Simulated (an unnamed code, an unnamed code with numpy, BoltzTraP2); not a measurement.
# AlP: hole mobility, acoustic against temperature, fitted and tested on a withheld row

The database entry behind the starting cell differs from later determinations by our own check (0.1 to 0.3 % short, probably kX units), so it need not match the best structure at ambient conditions.

System: AlP, 1 Al and 1 P in the cell, space group F-43m. Cell as run: a = 3.854, b = 3.854, c = 3.854 Å, angles 60.0, 60.0, 60.0°, 2 atoms. From the study “AlP: polar coupling, polarons and model mobilities”.

Method: DFT LDA, scalar-relativistic, plane waves, PAW (unnamed code). Settings shared by all rows: cutoff 420 eV. The relaxation-time mobilities include in-scattering, computed again from the inputs after a first pass without it. The continuum model cannot tell whether a carrier traps itself on a few atoms, as holes do in many halides and oxides. Two models stand side by side: the polaron model dresses the carrier and counts polar modes alone, while the relaxation-time model keeps the bare mass and adds acoustic and impurity scattering, so their mobilities need not agree. Hellwarth's formula also reads low where kT is well under the phonon energy, by about 3kT/2ħω. These are closed-form models on parabolic, isotropic bands, good for trends.

Models at n = N_ionised = 1e16 cm^-3; no intervalley or optical deformation scattering.

Computed values, one withheld:

```csv
temperature (K),"hole mobility, acoustic (cm²/Vs)"
100,48400
150,26300
200,17100
300,9320
400,?
500,4330
700,2610
```

Fit the rows given and predict the hole mobility, acoustic at temperature = 400 K.

**Law.** Phonon-limited mobilities often follow a power of the temperature over a limited range, a straight line of ln μ against ln T. Only rows from 200 K up are used. In symbols, ln μ = c0 + c1 ln T, with hole mobility, acoustic in cm²/Vs.

**Fit.** Least squares on 4 rows: the means are 5.94195 for ln T and 8.78177 for ln μ; the sums about the means are Sxx = 0.916402 and Sxy = -1.37497. So c1 = Sxy/Sxx = -1.5004 and c0 = 8.78177 − c1 × 5.94195 = 17.697.

```csv
temperature (K),ln T,ln μ,computed,fit,computed − fit
200,5.2983,9.7468,17100,17110.2,-10.2
300,5.7038,9.1399,9320,9311.6,8.4
500,6.2146,8.3733,4330,4326.9,3.1
700,6.5511,7.8671,2610,2611.6,-1.6
```

The exponent is c1 = -1.5, so μ goes as T^-1.5 over this range. This recovers the T^(−3/2) law that the deformation-potential formula has built in.

**Prediction.** At temperature = 400 K, ln T = 5.9915, the fit gives ln μ = 8.7074, so the law predicts 6047.2 cm²/Vs. The computed value is 6050 cm²/Vs, 2.8 above the prediction (under 0.1 % of it). The row lies between fitted rows, so this is an interpolation.

Wall times in the study that this comes from, which may hold more runs than are used here (LDA, AlP, 2 atoms), all on 2 threads of Arm Neoverse V1, shared host:

| program | run | k-mesh | cutoff | dense mesh | runs | wall time |
| --- | --- | --- | --- | --- | --- | --- |
| unnamed code | SCF | 6×6×6 | 420 eV | – | 1 | 1.1 s |
| unnamed code | SCF | 8×8×8 | 420 eV | – | 1 | 0.97 s |
| unnamed code | SCF, dense-mesh levels and bands, from a saved state | 8×8×8 | 420 eV | 20×20×20 | 1 | 5 s |
| unnamed code | SCF and states at listed k-points, from a saved state | 8×8×8 | 420 eV | – | 1 | 2.5 s |
| BoltzTraP2 | BoltzTraP2 interpolation and integration | – | – | 20×20×20 | 1 | 7.1 s |
| unnamed code | SCF and states at listed k-points | 8×8×8 | 420 eV | – | 4 | 1.2 to 2.1 s each |
| unnamed code | relaxation of atoms and states at listed k-points | 8×8×8 | 420 eV | – | 2 | 5.4 to 5.5 s each |
| unnamed code | relaxation of atoms | 8×8×8 | 420 eV | – | 1 | 5.3 s |
| unnamed code | DFPT phonons | 8×8×8 | 420 eV | – | 1 | 13 s |

[Launcher and loader lines and one remark on files are left out of these logs.]

[Logs are printed without paths, hosts, clocks, repeated set-up lines and the standing remarks that a program may print on its own settings, such as how far it seeks lower states.]

[Hosts, paths, dates, database ids (printed as entryN), source tags and the programs' standing remarks are cut or masked in the printed files.]
